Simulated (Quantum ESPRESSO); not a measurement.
Consider ZrS2 (P-3m1).

```
Zr S
1.0
     3.63000    0.00000    0.00000
    -1.81500    3.14367    0.00000
     0.00000    0.00000    5.85000
Zr S
1 2
Direct
  0.00000 0.00000 0.00000
  0.66667 0.33333 0.75080
  0.33333 0.66667 0.24920
```

Absorber: atom 1, with 6 S at 2.55 Å (octahedral, site symmetry -3m). Method: Quantum ESPRESSO XSpectra, PBE, full core hole (charged cell), 9-atom cell with 6.3 Å between holes, 4×4×4 k points, dipole transitions, Lorentzian half width 0.79 eV up to 4 eV, rising linearly to 1.75 eV at 25 eV (not a setting of the program: the run's 0.4 eV curve was folded afterwards with a further Lorentzian).

Q: Where do the maxima of the Zr L₃ edge fall?

Main maxima up to 30 eV above the zero (height): 0.5 eV (3.26), 3.3 eV (2.63) and 11.2 eV (0.75). At an L edge the dipole rule selects empty d (and weakly s) states on the absorber, and the strong line at the onset measures the empty part of its d band. 

The Zr L₃ spectrum (energy from the lowest empty level; intensity scaled to a mean of 1 over the first 20 eV; folded afterwards to Lorentzian half width 0.79 eV up to 4 eV, rising linearly to 1.75 eV at 25 eV; the points at xe0, where the cut of filled states can leave a spike, are interpolated; polarised curves are means over the symmetry-equivalent atoms):

| E (eV) | isotropic | ε ⊥ c | ε ∥ c |
| --- | --- | --- | --- |
| -2.00 | 0.38 | 0.38 | 0.39 |
| -1.25 | 0.66 | 0.65 | 0.69 |
| -0.50 | 1.43 | 1.39 | 1.50 |
| 0.25 | 2.93 | 2.85 | 3.10 |
| 1.00 | 2.88 | 2.90 | 2.84 |
| 1.75 | 2.40 | 2.55 | 2.09 |
| 2.50 | 2.47 | 2.57 | 2.27 |
| 3.25 | 2.62 | 2.54 | 2.79 |
| 4.00 | 1.90 | 1.79 | 2.11 |
| 4.75 | 1.03 | 1.00 | 1.11 |
| 5.50 | 0.72 | 0.71 | 0.74 |
| 6.25 | 0.54 | 0.54 | 0.53 |
| 7.00 | 0.48 | 0.50 | 0.45 |
| 7.75 | 0.49 | 0.52 | 0.45 |
| 8.50 | 0.54 | 0.56 | 0.50 |
| 9.25 | 0.61 | 0.63 | 0.57 |
| 10.00 | 0.68 | 0.70 | 0.64 |
| 10.75 | 0.74 | 0.75 | 0.72 |
| 11.50 | 0.75 | 0.74 | 0.76 |
| 12.25 | 0.68 | 0.67 | 0.71 |
| 13.00 | 0.58 | 0.58 | 0.59 |
| 13.75 | 0.50 | 0.50 | 0.49 |
| 14.50 | 0.45 | 0.45 | 0.44 |
| 15.25 | 0.42 | 0.43 | 0.42 |
| 16.00 | 0.42 | 0.43 | 0.42 |
| 16.75 | 0.44 | 0.44 | 0.43 |
| 17.50 | 0.44 | 0.45 | 0.43 |
| 18.25 | 0.44 | 0.44 | 0.44 |
| 19.00 | 0.43 | 0.43 | 0.44 |
| 19.75 | 0.44 | 0.43 | 0.46 |
| 20.50 | 0.45 | 0.43 | 0.47 |
| 21.25 | 0.46 | 0.45 | 0.48 |
| 22.00 | 0.46 | 0.45 | 0.47 |
| 22.75 | 0.44 | 0.44 | 0.44 |
| 23.50 | 0.43 | 0.43 | 0.43 |
| 24.25 | 0.43 | 0.43 | 0.42 |
| 25.00 | 0.44 | 0.45 | 0.43 |
| 25.75 | 0.45 | 0.46 | 0.44 |
| 26.50 | 0.47 | 0.47 | 0.46 |
| 27.25 | 0.47 | 0.48 | 0.47 |
| 28.00 | 0.48 | 0.48 | 0.48 |
| 28.75 | 0.48 | 0.48 | 0.48 |
| 29.50 | 0.48 | 0.48 | 0.48 |
| 30.25 | 0.47 | 0.47 | 0.48 |
| 31.00 | 0.47 | 0.47 | 0.47 |
| 31.75 | 0.47 | 0.47 | 0.47 |

Only the L₃ part is meant: spin–orbit coupling of the core level isn't computed and the L₂ copy isn't added. The holes are only 6.3 Å apart, so the shape is probably not converged with cell size; no larger cell was run here. The structure is a published determination, not relaxed.

Measured cost of the runs behind these results (PBE, ZrS2, cutoff 47 Ry), all on 4 MPI ranks of Arm Neoverse V2, shared host:

| program | run | atoms | k-mesh | core hole | wall time |
| --- | --- | --- | --- | --- | --- |
| Quantum ESPRESSO's pw.x | SCF | 3 | 8×8×5 | – | 7.5 s |
| Quantum ESPRESSO's pw.x | SCF | 9 | 4×4×4 | FCH | 44 s |
| Quantum ESPRESSO's xspectra.x | absorption spectrum | 9 | 4×4×4 | FCH | 5 min |

Each time is that of one step. Some steps read the files of earlier runs, which need not all be listed here.

[Banner, clock and machine lines of the logs are left out without a mark of their own.]

[Logs are printed without paths, hosts, clocks, repeated set-up lines and the standing remarks that a program may print on its own settings, such as how far it seeks lower states.]

[Hosts, paths, dates, database ids (printed as entryN), source tags and the programs' standing remarks are cut or masked in the printed files.]

[Lists of maxima count a maximum above −3 eV only where it reaches 4 % of the highest in the window and stands out from its surroundings by 2 % of it (1.5 % where it reaches 55 %); shoulders and weaker maxima are passed over, and of the rest the first, up to two pre-edge ones and the few strongest are named.]

[This study's Quantum ESPRESSO runs used version 7.5.]
